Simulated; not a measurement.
## AlP (F-43m): ε∞ against k divisions along a1, fitted and tested on a withheld row

The database entry behind the starting cell differs from later determinations by our own check (0.1 to 0.3 % short, probably kX units), so it need not match the best structure at ambient conditions.

System: AlP (F-43m), 1 Al and 1 P in the cell. Cell as run: a = 3.842, b = 3.842, c = 3.842 Å, angles 60.0, 60.0, 60.0°, 2 atoms. From the study “AlP (F-43m): the dielectric response against the k mesh”.

Method: DFT LDA, scalar-relativistic, plane waves, PAW; PAW set soft_1. Settings shared by all rows: cutoff 420 eV. The highest mode without the field stays within 1 cm⁻¹ of its last value from 6 divisions on. The PAW files were made for PBE; the program adapts parts of them to the functional of the run, but their partial waves stay those of PBE, an approximation that was not tested in this session. Only the zone centre was solved, so an instability at another wavevector cannot show here.

One cell throughout; the field response is solved on the k mesh of the run itself.

The table, with one value held back:

```tsv
k divisions along a1	ε∞
4	7.184
6	7.958
8	8.217
10	8.297
12	8.321
14	8.329
16	?
20	8.332
```

Fit the rows given and predict the ε∞ at k divisions along a1 = 16.

**Law.** In an insulator the error of a k mesh falls about exponentially with the number of divisions N, so ε∞ is a straight line in u = exp(−N/N₀); trying N₀ in steps of 0.1 on the rows given, the residuals are least at N₀ = 1.7. Only rows from 6 divisions up are used. In symbols, ε∞ = c0 + c1 u.

**Fit.** Least squares on 6 rows: the means are 0.00704747 for u and 8.24233 for the value; the sums about the means are Sxx = 6.5212e-4 and Sxy = -0.00832255. So c1 = Sxy/Sxx = -12.7623 and c0 = 8.24233 − c1 × 0.00704747 = 8.33228.

```tsv
k divisions along a1	computed	fit	computed − fit
6	7.958	7.9581	-0.0001
8	8.217	8.2169	0.0001
10	8.297	8.2967	0.0003
12	8.321	8.3213	-0.0003
14	8.329	8.3289	0.0001
20	8.332	8.3322	-0.0002
```

The intercept, 8.3323, is this law's estimate for an infinitely dense mesh; one exponential need not hold in the tail.

**Prediction.** At k divisions along a1 = 16 the law predicts 8.3312. The computed value is 8.331, within one unit of its last digit of the prediction. The row lies between fitted rows, so this is an interpolation. The miss is of the size of the rounding of the printed values.

Measured cost of this study's runs, whether or not they are used above (LDA, AlP, 2 atoms, cutoff 420 eV), all on 4 threads of AMD EPYC 7B13 (Zen 3), shared host:

| run | k-mesh | runs | wall time |
| --- | --- | --- | --- |
| cell relaxation | 8×8×8 | 2 | 0.91 to 1.4 s each |
| DFPT phonons | 4×4×4 | 1 | 0.98 s |
| DFPT phonons | 6×6×6 | 1 | 2 s |
| DFPT phonons | 8×8×8 | 1 | 3.3 s |
| DFPT phonons | 10×10×10 | 1 | 5.2 s |
| DFPT phonons | 12×12×12 | 1 | 8.4 s |
| DFPT phonons | 14×14×14 | 1 | 12 s |
| DFPT phonons | 16×16×16 | 1 | 18 s |
| DFPT phonons | 20×20×20 | 1 | 33 s |

[Logs are printed without paths, hosts, clocks, repeated set-up lines and the standing remarks that a program may print on its own settings, such as how far it seeks lower states.]

[Hosts, paths, dates, database ids (printed as entryN), source tags and the programs' standing remarks are cut or masked in the printed files.]
